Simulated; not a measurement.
# Charge state −1 of V_Se in ZnSe (F-43m), part 2 of 2

How does the lattice of ZnSe (F-43m) respond to V_Se at charge −1, and which states lie at the filling edge? The model is a cell of 36 host atoms with 1 Se taken out.

Plane-wave PAW DFT, r2SCAN; relaxation and single points of a defect supercell at fixed charge in a uniform background.

So far: Set-up; Geometry, r2SCAN.

## 3. Single point

Level of this step: plane-wave PAW DFT, r2SCAN; single point of a charged defect supercell on the structure relaxed with r2SCAN; PAW set soft_1.

The relaxed structure is kept and the sampling changed to a 2×2×2 shifted mesh. This run also reports how far each state near the gap is spread, and the spin density at the nuclei.

The sampling is now a 2×2×2 shifted mesh.

qm1_M1.point/input.yaml

```yaml
crystal:
  checkpoint: "../qm1_M1.relax.run"
  host: checkpoint
total_charge: -1
basis:
  ecutwfc: 500
  xc_grid: 2
hamiltonian:
  xc: r2scan
  pseudopotentials: { kind: paw, paw: { folder: soft_1 } }
kpoints:
  mp_grid: { grid: [2, 2, 2], shift: [0.5, 0.5, 0.5] }
magnetization:
  spin_polarized: true
  initial_magnetization: 1
  spin_locking: { lock_magnetization: hard }
scf:
  occupations: { method: fermi_dirac, width: 0.01 }
  max_iter: 60
output:
  forces: true
  eigenvalues: true
  charged_corrections:
    epsilon: 7.48
    static_epsilon: 10.54
    defect_position: [0.625, 0.416667, 0.416667]
  eigenstates: { localisation: true }
  populations: true
  efg: {}
checkpoint:
  read: "../qm1_M1.relax.run"
  write: "../qm1_M1.point.run"
  compress: false
  write_wavefunctions: false
  write_every: 100000
```

Started as:

```console
dft run input.yaml --threads 8 --pin off --max-ram 15073MiB --backend cpu --events-out ev --progress --plain --runs-dir out
```

Numbers of over 12 decimals in the logs are rounded to 6 here.

Output:

```text
[...]
crystal.checkpoint: the structure is that of <dir>, a `relax` run, at its step 13: its result, under r2scan at a charge of -1 e; 35 atoms read, 0 with a starting moment; crystal.structure_sha256 for this input is
[...]
Crystal: 35 atoms, lattice volume = 818.061 Å³
Basis set: ecut = 500 eV, 20687 PW (Γ), exchange–correlation on 120×180×180 points (8 copies of the dense FFT grid, shifted against one another)
Bands: 294, of which v1, the nominal top of the filled ones, is band 245 counted from 1 (244 counted from 0)
Symmetry: 1 space group operations
[...]
k-points: 4 of 8 (time reversal used)
[...]
Stability of the state it starts from, as read at its close in the collinear treatment: not read, because the mixer in use, unlike msr1, does not test its closes by its own steps (another_mixer); its run was given moments
Starting moments: Σ|m| = 1 μB on 35 of 35 sites; this step starts from the density that it was given
[...]
SCF iter  12: F=-153009.468954 eV  HF=-153009.468954 eV  |F-HF|=6.23e-9  |Δ(HF+E_count)|=   4.36e-8  Δρ=5.57e-7 (↑5.57e-7 ↓5.52e-7)  dr2=7.18e-9  dr2_τ=1.99e-11  dr2_m=2.00e-10  M=1.000 μB ∫|m|=1.122 μB  ethr=5.33e-12  ⟨swp⟩=3.5  Hψ=6313  notcnv=0
SCF 1 converged in 12 iterations: F = -153009.468954 eV  dr2 = 7.18e-9
[...]
this state was not tested for a lower state beside it, because the mixer in use, unlike msr1, does not test its closes by its own steps (another_mixer; see scf.mixing.algorithm and scf.lower_state_search)
SCF converged after 12 iterations
Magnetization: 1.0000 μB (245.0000 up, 244.0000 down)
Absolute magnetization: 1.1418 μB (∫|ρ↑−ρ↓|, with the PAW one-centre terms)
[...]
Per-site moments (μB) at R_I (Å): [(0.000112943, 1.011184), (0.0010229, 1.011799), (0.00422578, 1.010933), [... 32 left out ...]
Free energy (F): -153009.468954 eV
[...]
Internal energy: -153009.468954 eV  (E = F + TS)
E sigma→0 (E₀):  -153009.468954 eV
Fermi energy:    7.207154 (↑ 7.624625, ↓ 6.561038) eV
[...]
--- Forces (eV/Å), atoms counted from 1 ---
  atom   1  Zn     0.02078403     0.01060885     0.00929111
  atom   2  Se    -0.01217424    -0.00554532    -0.00923989
  [... 1 atom left out ...]
  atom   4  Se     0.00473148    -0.05227360     0.01191146
  [... 3 atoms left out ...]
  atom   8  Se    -0.01873983     0.03327764     0.00673417
  atom   9  Zn    -0.05619313    -0.00474964    -0.07810761
  [... 2 atoms left out ...]
  atom  12  Se     0.02874105    -0.03014216    -0.06000239
  [... 9 atoms left out ...]
  atom  22  Se     0.01604608    -0.12992632    -0.09521364
  [... 1 atom left out ...]
  atom  24  Se    -0.01847004     0.04638994     0.00544318
  [... 2 atoms left out ...]
  atom  27  Zn    -0.05976332     0.02751402     0.08209146
  atom  28  Zn    -0.05804782    -0.03007686    -0.03392337
  [... 3 atoms left out ...]
  atom  32  Zn    -0.04953341    -0.00305647     0.00760322
  atom  33  Se     0.05498522     0.09059188     0.13473115
  [... 2 atoms left out ...]
  max |Σ_I F_I| component: 1.05e-4 eV/Å
--- PAW observables at the nuclei: V_zz in 10²¹ V/m², potentials from the cell's mean, atoms counted from 1 ---
  [... 6 lines on atoms farther from the defect left out ...]
  atom   4  Se V_zz =    -5.073529   η = 0.8909   by run symmetry: allowed
            electrostatic potential = -4709.604018 V   contact ρ = 269614.237926 e/Å³   contact ρ_s (e/Å³): all electrons +0.800681, valence +0.743743
  [... 6 lines on atoms farther from the defect left out ...]
  atom   8  Se V_zz =    +4.517019   η = 0.6383   by run symmetry: allowed
[...]
atom   9  Zn V_zz =    +3.738470   η = 0.5791   by run symmetry: allowed
[...]
atom  12  Se V_zz =    +4.212758   η = 0.4137   by run symmetry: allowed
[...]
atom  22  Se V_zz =    +5.297560   η = 0.6823   by run symmetry: allowed
[...]
atom  24  Se V_zz =    -5.359298   η = 0.8223   by run symmetry: allowed
[...]
atom  27  Zn V_zz =    +3.995581   η = 0.1801   by run symmetry: allowed
[...]
atom  28  Zn V_zz =    +3.609359   η = 0.5953   by run symmetry: allowed
[...]
atom  32  Zn V_zz =    +3.546741   η = 0.4727   by run symmetry: allowed
[...]
atom  33  Se V_zz =    +5.285382   η = 0.5144   by run symmetry: allowed
[...]
--- Charged-cell corrections in eV (Makov–Payne, q = -1.000 e, ε = 7.480 of the electrons, 10.540 with the ions) ---
[...]
E_corr1          = +0.288615  (monopole, q²α_M/2εL)
  F Makov-Payne    = n/a  (the rows are of the electrons' constant alone; dft place-levels tells what screens the charge)
[...]
--- Band table (eV; the first three rows and the last of 8) ---
[...]
[... further k-points left out ...]
--- Löwdin populations: 35 sites ---
  site symbol       q [e]    m [muB]
     0     Zn     10.7168     0.0001
     1     Se     17.1231     0.0023
  [... 1 atom left out ...]
     3     Se     17.1241     0.0337
  [... 3 atoms left out ...]
     7     Se     17.1137     0.0003
     8     Zn     11.0548     0.1153
  [... 2 atoms left out ...]
    11     Se     17.1114     0.0012
  [... 9 atoms left out ...]
    21     Se     17.1132     0.0046
  [... 1 atom left out ...]
    23     Se     17.1261     0.0342
  [... 2 atoms left out ...]
    26     Zn     11.0468     0.1278
    27     Zn     11.0422     0.1200
  [... 3 atoms left out ...]
    31     Zn     11.0436     0.1218
    32     Se     17.1100     0.0048
  [... 2 atoms left out ...]
  spilling = 0.007432 (of n_electrons = 489.000000)
```

Run time: 2.3 min. Hardware: 8 threads of Arm Neoverse V2, shared host; peak memory 10 GiB; 16 min of CPU time.

Reading the cycles: dr2 is the Hartree energy of the density residual (eV), the measure of convergence; HF is the Harris–Foulkes estimate of the energy, which meets the free energy F at convergence.

Under r2SCAN at a 2×2×2 shifted mesh the largest force component on this structure is 0.13 eV/Å, so it isn't at rest in these settings.

States next to the filling edge at the first k-point, on the run's own zero (eigenstates.tsv). The participation number counts the atoms that a state is spread over, of 35; bands count from 0.

```tsv
spin	band	energy (eV)	occupation	participation	largest share on	share
down	238	5.111	1.00	23.4	Se10	0.09
down	239	5.220	1.00	21.2	Se31	0.09
down	240	5.319	1.00	24.5	Zn9	0.07
down	241	5.349	1.00	22.5	Se18	0.07
down	242	5.596	1.00	22.7	Se24	0.08
down	243	5.739	1.00	22.1	Se6	0.08
down	244	7.586	0.00	9.4	Zn27	0.19
down	245	8.694	0.00	23.4	Zn32	0.11
down	246	8.840	0.00	18.2	Zn28	0.12
down	247	9.001	0.00	21.7	Zn9	0.11
down	248	9.523	0.00	30.5	Zn19	0.07
up	239	5.198	1.00	23.5	Se4	0.08
up	240	5.217	1.00	24.3	Se12	0.09
up	241	5.330	1.00	21.5	Se18	0.08
up	242	5.582	1.00	22.6	Se24	0.08
up	243	5.719	1.00	21.9	Se14	0.09
up	244	7.026	1.00	10.1	Zn27	0.17
up	245	8.606	0.00	19.1	Zn32	0.13
up	246	8.779	0.00	18.5	Zn28	0.11
up	247	8.948	0.00	25.1	Zn9	0.09
up	248	9.491	0.00	29.5	Zn19	0.07
up	249	9.572	0.00	23.9	Zn32	0.08
```

Under r2SCAN at the first k-point of a 2×2×2 shifted mesh, the highest filled state is spin up, spread over 10 of 35 atoms, and the lowest empty one, 0.56 eV above it, is spin down, spread over 9 of 35 atoms.

Löwdin populations of the atoms near the centre, and their excess over far atoms of the same element, which can also hold differences between inequivalent host sites (the log counts sites from 0):

```tsv
atom	distance from the centre (Å)	electrons	excess
Zn9	1.95	11.055	0.331
Zn32	1.96	11.044	0.320
Zn28	1.97	11.042	0.318
Zn27	2.00	11.047	0.323
Se12	3.77	17.111	-0.011
Se8	3.78	17.114	-0.009
Se33	3.79	17.110	-0.013
Se22	3.83	17.113	-0.009
```

The largest moments in the atoms' spheres: Zn27 0.07, Zn9 0.07, Zn32 0.07, Zn28 0.07, Se10 0.05, Se26 0.03 μB.

Contact couplings A = (2/3) μ0 ge μB gN μN ρs / (2S h), for each element's most abundant magnetic isotope:

```tsv
atom	isotope	distance from the centre (Å)	contact spin density (e/Å³)	A (MHz)
Zn27	67Zn	2.00	6.70	278.4
Zn28	67Zn	1.97	6.25	259.3
Zn32	67Zn	1.96	6.23	258.7
Zn9	67Zn	1.95	6.20	257.6
Se10	77Se	4.01	1.80	227.8
Se26	77Se	4.00	0.963	122.2
Se29	77Se	4.04	0.893	113.3
Se31	77Se	3.99	0.867	110.0
Se24	77Se	3.99	0.839	106.5
Se16	77Se	4.01	0.829	105.2
```

From the caveats of place-levels on the r2SCAN run of this state at a 2×2×2 shifted mesh, each cut to its opening words:

- charge −1 (1 μB): flagged: stability check not made

## 4. What came out

* charge: −1
* total moment: 1.00 μB, locked in the input
* energy gained in the first finished relaxation of this state as set up: 1.54 eV, from the randomly displaced start
* largest displacement from the ideal sites: 0.66 Å
* atoms nearest to the centre: Zn 1.95, Zn 1.96, Zn 1.97, Zn 2.00, Se 3.77, Se 3.78, Se 3.79, Se 3.83 Å
* highest filled state at the first k-point: spin up, spread over 10 of 35 atoms
* lowest empty state at the first k-point: 0.56 eV above it, spin down, spread over 9 of 35 atoms
* largest contact hyperfine coupling: 278 MHz (67Zn, Zn27)

What this shows: At charge −1 the cell relaxes by 1.54 eV from its start (a figure that depends in part on that start) in its first finished relaxation; after the last one (r2SCAN) atoms stand up to 0.66 Å from the ideal sites; at the first k-point the highest filled state is spread over 10 of 35 atoms and the lowest empty one lies 0.56 eV above it. place-levels (r2SCAN) holds charge −1 at 1 μB, and puts (0/−1) at 2.08 eV above the valence top, with a gap of 1.87 eV. The energy fell by 1.542 eV from the randomly displaced start; against the sites as typed, Zn9 ends farthest off, by 0.66 Å, once the mean shift is taken out. Against a neutral run at the same places, place-levels reads the difference in charge as narrow (0.88 Å where it is widest against the cell, wide from 1.13 Å); the carrier so read can be that of either run. Limits: the images are only 8.0 Å apart; r2SCAN makes the gap too small and tends to spread out bound carriers; force components of up to 0.13 eV/Å remain in a run at the final settings.

[Logs are printed without paths, hosts, clocks, repeated set-up lines and the standing remarks that a program may print on its own settings, such as how far it seeks lower states.]

[Hosts, paths, dates, database ids (printed as entryN), source tags and the programs' standing remarks are cut or masked in the printed files.]

[A defect's name tells the site on which it was built; relaxed atoms can leave that site.]

[For some hosts the program warned that the k-mesh of the response run may be too coarse for force constants and the static dielectric constant; such warnings are not shown here.]
